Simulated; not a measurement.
# The substitutional impurity B_Al in AlN (P6_3mc) at charge 0, part 2 of 2

One charge state (0) of a substitutional impurity in AlN (P6_3mc), run in a cell of 72 host atoms with 1 Al taken out and 1 B put in.

Plane-wave PAW DFT, r2SCAN and HSE06; relaxation and single points of a defect supercell.

So far: Starting point; Relaxation, r2SCAN.

### Step 3. Relaxing the atoms, HSE06

Level of this step: plane-wave PAW DFT, HSE06; relaxation of all atoms of a supercell; PAW set soft_1.

A change of functional changes the forces, most of all where a carrier localises, so the structure is relaxed again under HSE06.

Input file q0.hrelax/input.yaml:

```yaml
crystal:
  checkpoint: "../q0.relax.run"
  host: checkpoint
basis:
  ecutwfc: 420
  xc_grid: 2
hamiltonian:
  xc: hse06
  pseudopotentials: { kind: paw, paw: { folder: soft_1 } }
kpoints:
  mp_grid: { grid: [1, 1, 1], shift: [0.25, 0.25, 0.25] }
scf:
  occupations: { method: fixed }
  max_iter: 100
output:
  forces: true
  charged_corrections:
    epsilon: [4.49, 4.49, 4.72]
    static_epsilon: [8.15, 8.15, 9.65]
    defect_position: [0.444444, 0.555556, 0.499602]
relax:
  f_tol: 0.03
  max_steps: 40
  escape_saddle: false
checkpoint:
  write: "../q0.hrelax.run"
  compress: false
  write_wavefunctions: true
  write_every: 100000
```

The run is started by

```console
> dft run input.yaml --threads 8 --pin off --max-ram 18841MiB --backend cpu --events-out ev --progress --plain --runs-dir out
```

Numbers of over 12 decimals in the logs are rounded to 6 here.

Output:

```text
[...]
Warning: kpoints.mp_grid.shift: disabling space-group detection — at a shift other than 0 and half a step a hybrid functional's run that is held to the crystal's symmetry can end above its lowest state, and by default nothing tells of it, so the full k-mesh [...]
crystal.checkpoint: the structure is that of <dir>, a `relax` run, at its step 6: its result, under r2scan at a charge of 0 e; 72 atoms read, 0 with a starting moment; this deck's functional is hse06; no density is read with it (checkpoint.read); [...]
exact exchange: scf.exx.singularity resolves to wigner_seitz, which cuts the screened interaction at the faces of the exchange supercell's Wigner-Seitz cell, so that each pair interacts once, at the shortest of its separations (the periodic images that this [...]
[...]
davidson cushion auto → on  (no smearing: the cushion is to keep the highest requested band from converging to the state above it; pin scf.eigensolver.cushion to override)
Crystal: 72 atoms, lattice volume = 748.907 Å³
Basis set: ecut = 420 eV, 14685 PW (Γ), exchange–correlation on 128×128×144 points (8 copies of the dense FFT grid, shifted against one another)
Bands: 216, of which v1, the nominal top of the filled ones, is band 144 counted from 1 (143 counted from 0)
Symmetry: 1 space group operations
k-points: 1
[...]
SCF iter   1: F=—  HF=-32940.709587 eV  |F-HF|=—  |Δ(HF+E_count)|=         —  Δρ=1.38e-1  dr2=1.73e2  ethr=1.00e-1  ⟨swp⟩=5.0  Hψ=832  notcnv=0
[...]
SCF iter  12: F=-32890.386228 eV  HF=-32890.386228 eV  |F-HF|=8.08e-10  |Δ(HF+E_count)|=   2.02e-8  Δρ=1.27e-6  dr2=9.39e-9  ethr=7.23e-11  ⟨swp⟩=4.0  Hψ=553  notcnv=0
SCF 1 converged in 12 iterations: F = -32890.386228 eV  dr2 = 9.39e-9
[...]
Exchange kernel: α = 0.2500, screened, ω = 0.2079 Å⁻¹, Wigner–Seitz truncation, v(0) = 858.6100 eV·Å³, q-mesh 1×1×1, nearest image of the exchange supercell L = 9.32 Å, pair-density grid 45×45×48, without the augmentation charges, whose exchange is taken in [...]
Frozen-core exchange: fock
[...]
SCF iter   7: F=-32906.664439 eV  HF=-32906.664442 eV  |F-HF|=3.05e-6  |Δ(HF+E_count)|=   8.20e-6  Δρ=1.55e-5  dr2=5.19e-6  ethr=1.95e-8  ⟨swp⟩=4.0  Hψ=515  notcnv=0
SCF 2 stopped early in 7 iterations: F = -32906.664439 eV  dr2 = 5.19e-6
  Residual-converged pass: ⟨swp⟩=3.0  Hψ=548  notcnv=0  max |occ|·‖R‖ = 4.7e-6 eV (tolerance 6.7e-6 eV)  dr2=5.19e-6  dr2_onsite=6.60e-7  max |Δocc| = 0.0e0
hybrid outer 1: dexx = +1.027e-1 eV, tail = 4.78e-5 eV
SCF iter   1: F=—  HF=-32906.663898 eV  |F-HF|=—  |Δ(HF+E_count)|=         —  Δρ=1.83e-5  dr2=2.90e-6  ethr=8.30e-8  ⟨swp⟩=7.0  Hψ=530  notcnv=0
[...]
SCF iter   3: F=-32906.663898 eV  HF=-32906.663898 eV  |F-HF|=2.94e-8  |Δ(HF+E_count)|=   6.24e-9  Δρ=3.61e-6  dr2=5.64e-8  ethr=6.80e-11  ⟨swp⟩=4.0  Hψ=578  notcnv=0
SCF 3 converged in 3 iterations: F = -32906.663898 eV  dr2 = 5.64e-8
[...]
hybrid outer 2: dexx = +2.720e-7 eV, tail = 1.19e-7 eV, Δε = 5.28e-4 eV (about 3.20e-5 eV left of the loop's levels), ΔF = 1.52e-3 eV/Å (tail 4.54e-4)
relax step   1: F+E_penalty+E_count = -32906.66389792 eV  Δ(F+E_penalty+E_count) = +0.000e0 eV  max|allowed force component| = 1.178e-1 eV/Å  Δτ_max = 0.0000 Å  (22 SCF iters, accepted)
[...]
relax step   2: F+E_penalty+E_count = -32906.66542166 eV  Δ(F+E_penalty+E_count) = -1.524e-3 eV  max|allowed force component| = 6.203e-2 eV/Å  Δτ_max = 0.0040 Å  (9 SCF iters, accepted)
[...]
relax step   3: F+E_penalty+E_count = -32906.66581635 eV  Δ(F+E_penalty+E_count) = -3.947e-4 eV  max|allowed force component| = 1.557e-2 eV/Å  Δτ_max = 0.0033 Å  (10 SCF iters, accepted)
hybrid SCF converged: 2 outer / 10 inner (+0 warm-up), last move |dexx| = 5.18e-9 eV, tail = 7.70e-9 eV
Stability not checked: this state was not tested for a lower state beside it, because the functional holds exact exchange (a hybrid, or Hartree-Fock), whose exchange loop this test does not read (fock_operator; see scf.lower_state_search)
Free energy (F): -32906.665816 eV
[...]
Internal energy: -32906.665816 eV  (E = F + TS)
E sigma→0 (E₀):  -32906.665816 eV
Fermi energy:    5.966017 eV
[...]
--- Forces (eV/Å), atoms counted from 1 ---
  atom   1  Al    -0.00060896     0.00018266    -0.00092460
  atom   2  Al     0.00140574    -0.00677511     0.00059832
  [... 6 atoms left out ...]
  atom   9  Al    -0.00034140     0.00050167    -0.00439497
  [... 1 atom left out ...]
  atom  11  N      0.00071116     0.00174856     0.00196331
  [... 1 atom left out ...]
  atom  13  Al     0.00075948     0.00098119    -0.00128956
  [... 20 atoms left out ...]
  atom  34  B      0.00206739    -0.00258561    -0.01556397
  atom  35  N     -0.00664114     0.00382117     0.00438561
  [... 1 atom left out ...]
  atom  37  Al    -0.00074806     0.00077620    -0.00103143
  [... 2 atoms left out ...]
  atom  40  N      0.00072605    -0.00032932     0.00946885
  atom  41  Al    -0.00041524     0.00068568    -0.00385063
  [... 1 atom left out ...]
  atom  43  N     -0.00076892     0.00020384     0.00168084
  [... 1 atom left out ...]
  atom  45  Al    -0.00032087    -0.00088494    -0.00190929
  [... 27 atoms left out ...]
  max |Σ_I F_I| component: 9.71e-5 eV/Å
--- Band table (eV) ---
[...]
guard bands above this table: 20 of the run's 216 bands. The solve was not asked for them (output.publish_guard_bands: true or output.eigenvalues: true publishes all)
--- Relaxed structure (3 steps of the walk, 3 accepted, 0 SCFs on fresh bases) ---
  F+E_penalty+E_count = -32906.66581635 eV   max|allowed force component| = 1.557e-2 eV/Å
  atoms:
    - { symbol: Al, position: [0.222249, 0.110992, 0.249259] }
    - { symbol: Al, position: [0.116268, 0.225394, 0.499569] }
    [... 6 atoms left out ...]
    - { symbol: Al, position: [0.227799, 0.446893, 0.253433] }
    [... 1 atom left out ...]
    - { symbol: N, position: [0.246897, 0.456952, 0.447044] }
    [... 1 atom left out ...]
    - { symbol: Al, position: [0.224512, 0.445227, 0.742791] }
    [... 20 atoms left out ...]
    - { symbol: B, position: [0.444486, 0.555079, 0.503277] }
    - { symbol: N, position: [0.542965, 0.456540, 0.447141] }
    [... 1 atom left out ...]
    - { symbol: Al, position: [0.554305, 0.445209, 0.742800] }
    [... 2 atoms left out ...]
    - { symbol: N, position: [0.444553, 0.554965, 0.668504] }
    - { symbol: Al, position: [0.552621, 0.771708, 0.253426] }
    [... 1 atom left out ...]
    - { symbol: N, position: [0.542563, 0.752589, 0.447055] }
    [... 1 atom left out ...]
    - { symbol: Al, position: [0.554295, 0.775005, 0.742800] }
    [... 27 atoms left out ...]
```

The job ended after 3.2 min (8 threads of Arm Neoverse V1, shared host; peak memory 1.9 GiB; 25 min of CPU time).

The steps of the relaxation:

```csv
step,energy less that of the first step (eV),largest force component (eV/Å)
1,0.0000,0.1178
2,-0.0015,0.0620
3,-0.0019,0.0156
```

The largest force component ends at 0.0156 eV/Å, within the tolerance of 0.03 eV/Å. The energy fell by 0.00 eV.

Neighbours of B34 at the end:

| atom | distance (Å) |
| --- | --- |
| N40 | 1.645 |
| N35 | 1.685 |
| N43 | 1.690 |
| N11 | 1.690 |
| Al37 | 2.972 |
| Al45 | 2.973 |
| Al13 | 2.973 |
| Al33 | 3.039 |
| Al41 | 3.041 |
| Al9 | 3.041 |
| Al58 | 3.065 |
| Al26 | 3.065 |
| Al66 | 3.066 |
| Al2 | 3.066 |
| Al42 | 3.068 |
| Al10 | 3.068 |

### Step 4. Single point

This run also reports how far each state near the gap is spread.

Input file q0.hyb/input.yaml:

```yaml
crystal:
  checkpoint: "../q0.hrelax.run"
  host: checkpoint
basis:
  ecutwfc: 420
  xc_grid: 2
hamiltonian:
  xc: hse06
  pseudopotentials: { kind: paw, paw: { folder: soft_1 } }
kpoints:
  mp_grid: { grid: [1, 1, 1], shift: [0.25, 0.25, 0.25] }
scf:
  occupations: { method: fixed }
  max_iter: 100
output:
  forces: true
  charged_corrections:
    epsilon: [4.49, 4.49, 4.72]
    static_epsilon: [8.15, 8.15, 9.65]
    defect_position: [0.444444, 0.555556, 0.499602]
  eigenvalues: true
  eigenstates: { localisation: true }
  populations: true
checkpoint:
  read: "../q0.hrelax.run"
  write: "../q0.hyb.run"
  compress: false
  write_wavefunctions: false
  write_every: 100000
```

Output:

```text
[...]
Crystal: 72 atoms, lattice volume = 748.907 Å³
Basis set: ecut = 420 eV, 14685 PW (Γ), exchange–correlation on 128×128×144 points (8 copies of the dense FFT grid, shifted against one another)
Bands: 216, of which v1, the nominal top of the filled ones, is band 144 counted from 1 (143 counted from 0)
Symmetry: 1 space group operations
k-points: 1
[...]
Stability of the state it starts from, as read at its close in the unpolarized treatment: not read, because the functional holds exact exchange (a hybrid, or Hartree-Fock), whose exchange loop this test does not read (fock_operator)
[...]
Frozen-core exchange: fock
[...]
SCF iter   2: F=-32906.665816 eV  HF=-32906.665816 eV  |F-HF|=1.96e-9  |Δ(HF+E_count)|=  6.04e-10  Δρ=4.94e-7  dr2=2.32e-9  ethr=1.45e-12  ⟨swp⟩=5.0  Hψ=664  notcnv=0
SCF 1 converged in 2 iterations: F = -32906.665816 eV  dr2 = 2.32e-9
[...]
[... 1 atom left out ...]
  atom  37  Al    -0.00074562     0.00077511    -0.00103627
  [... 2 atoms left out ...]
  atom  40  N      0.00072282    -0.00032346     0.00956625
  atom  41  Al    -0.00041592     0.00069054    -0.00384139
  [... 1 atom left out ...]
  atom  43  N     -0.00076552     0.00036651     0.00162524
  [... 1 atom left out ...]
  atom  45  Al    -0.00032148    -0.00088283    -0.00191483
  [... 27 atoms left out ...]
  max |Σ_I F_I| component: 7.37e-5 eV/Å
--- Band table (eV) ---
[...]
--- Löwdin populations: 72 sites ---
  site symbol       q [e]
     0     Al      1.8911
     1     Al      1.8946
  [... 6 atoms left out ...]
     8     Al      1.8971
  [... 1 atom left out ...]
    10      N      5.8481
  [... 1 atom left out ...]
    12     Al      1.8888
  [... 20 atoms left out ...]
    33      B      2.6397
    34      N      5.8469
  [... 1 atom left out ...]
    36     Al      1.8890
  [... 2 atoms left out ...]
    39      N      5.8536
    40     Al      1.8972
  [... 1 atom left out ...]
    42      N      5.8478
  [... 1 atom left out ...]
    44     Al      1.8886
  [... 27 atoms left out ...]
  spilling = 0.008163 (of n_electrons = 288.000000)
[key lines of the parts left out:]
Free energy (F): -32906.665816 eV
Fermi energy:    5.966016 eV
```

The job ended after 53 s (8 threads; peak memory 2 GiB; 6.6 min of CPU time).

From eigenstates.tsv, first k-point; energies on the run's zero. The participation number counts the atoms that a state is spread over, of 72; bands count from 0.

| spin | band | energy (eV) | occupation | participation | largest share on | share |
| --- | --- | --- | --- | --- | --- | --- |
| both | 138 | 5.596 | 2.00 | 41.9 | N40 | 0.06 |
| both | 139 | 5.634 | 2.00 | 38.1 | N35 | 0.07 |
| both | 140 | 5.798 | 2.00 | 43.4 | N19 | 0.04 |
| both | 141 | 5.826 | 2.00 | 39.5 | N35 | 0.06 |
| both | 142 | 5.835 | 2.00 | 37.9 | N43 | 0.06 |
| both | 143 | 5.966 | 2.00 | 44.4 | N35 | 0.04 |
| both | 144 | 12.643 | 0.00 | 60.7 | N59 | 0.03 |
| both | 145 | 12.767 | 0.00 | 66.3 | Al41 | 0.03 |
| both | 146 | 12.887 | 0.00 | 63.6 | N51 | 0.03 |
| both | 147 | 13.035 | 0.00 | 65.6 | Al50 | 0.03 |
| both | 148 | 13.091 | 0.00 | 65.8 | Al41 | 0.02 |

Under HSE06 at one point at (¼, ¼, ¼), the highest filled state is spread over 44 of 72 atoms, and the lowest empty one, 6.68 eV above it, is spread over 61 of 72 atoms.

Valence electrons by atom (Löwdin), nearest atoms first, with the excess over far atoms of the same element, which can also hold differences between inequivalent host sites (the log counts sites from 0):

| atom | distance from the centre (Å) | electrons | excess |
| --- | --- | --- | --- |
| B34 | 0.04 | 2.640 | - |
| N43 | 1.67 | 5.848 | -0.194 |
| N35 | 1.68 | 5.847 | -0.195 |
| N11 | 1.68 | 5.848 | -0.194 |
| N40 | 1.68 | 5.854 | -0.189 |
| Al45 | 3.00 | 1.889 | -0.002 |
| Al13 | 3.00 | 1.889 | -0.001 |
| Al37 | 3.00 | 1.889 | -0.001 |

### Step 5. Summary of results

| Property | Result |
| --- | --- |
| charge | 0 |
| total moment | none, the run has no spin polarisation |
| energy gained in the first finished relaxation of this state as set up | 3.28 eV, from the randomly displaced start |
| largest displacement from the ideal sites (HSE06) | 0.21 Å, counted against the far atoms |
| neighbours of B34 (HSE06) | N 1.65, N 1.69, N 1.69, N 1.69, Al 2.97, Al 2.97, Al 2.97 Å |
| move of B34 off its site | 0.04 Å |
| highest filled state at the first k-point | spread over 44 of 72 atoms |
| lowest empty state at the first k-point | 6.68 eV above it, spread over 61 of 72 atoms |

What this shows: At charge 0 the cell relaxes by 3.28 eV from its start (a figure that depends in part on that start) in its first finished relaxation; after the last one (HSE06) atoms stand up to 0.21 Å from the ideal sites; at the first k-point the highest filled state is spread over 44 of 72 atoms and the lowest empty one lies 6.68 eV above it. The energy fell by 3.285 eV from the randomly displaced start; against the sites as typed, N40 ends farthest off, by 0.21 Å, once the mean shift is taken out. Under HSE06, first to last step the energy falls by 0.002 eV; the largest move, 0.007 Å, is that of N35. What this leaves open: one k-point off the zone centre stands for the whole zone.

[Logs are printed without paths, hosts, clocks, repeated set-up lines and the standing remarks that a program may print on its own settings, such as how far it seeks lower states.]

[Hosts, paths, dates, database ids (printed as entryN), source tags and the programs' standing remarks are cut or masked in the printed files.]

[A defect's name tells the site on which it was built; relaxed atoms can leave that site.]

[For some hosts the program warned that the k-mesh of the response run may be too coarse for force constants and the static dielectric constant; such warnings are not shown here.]
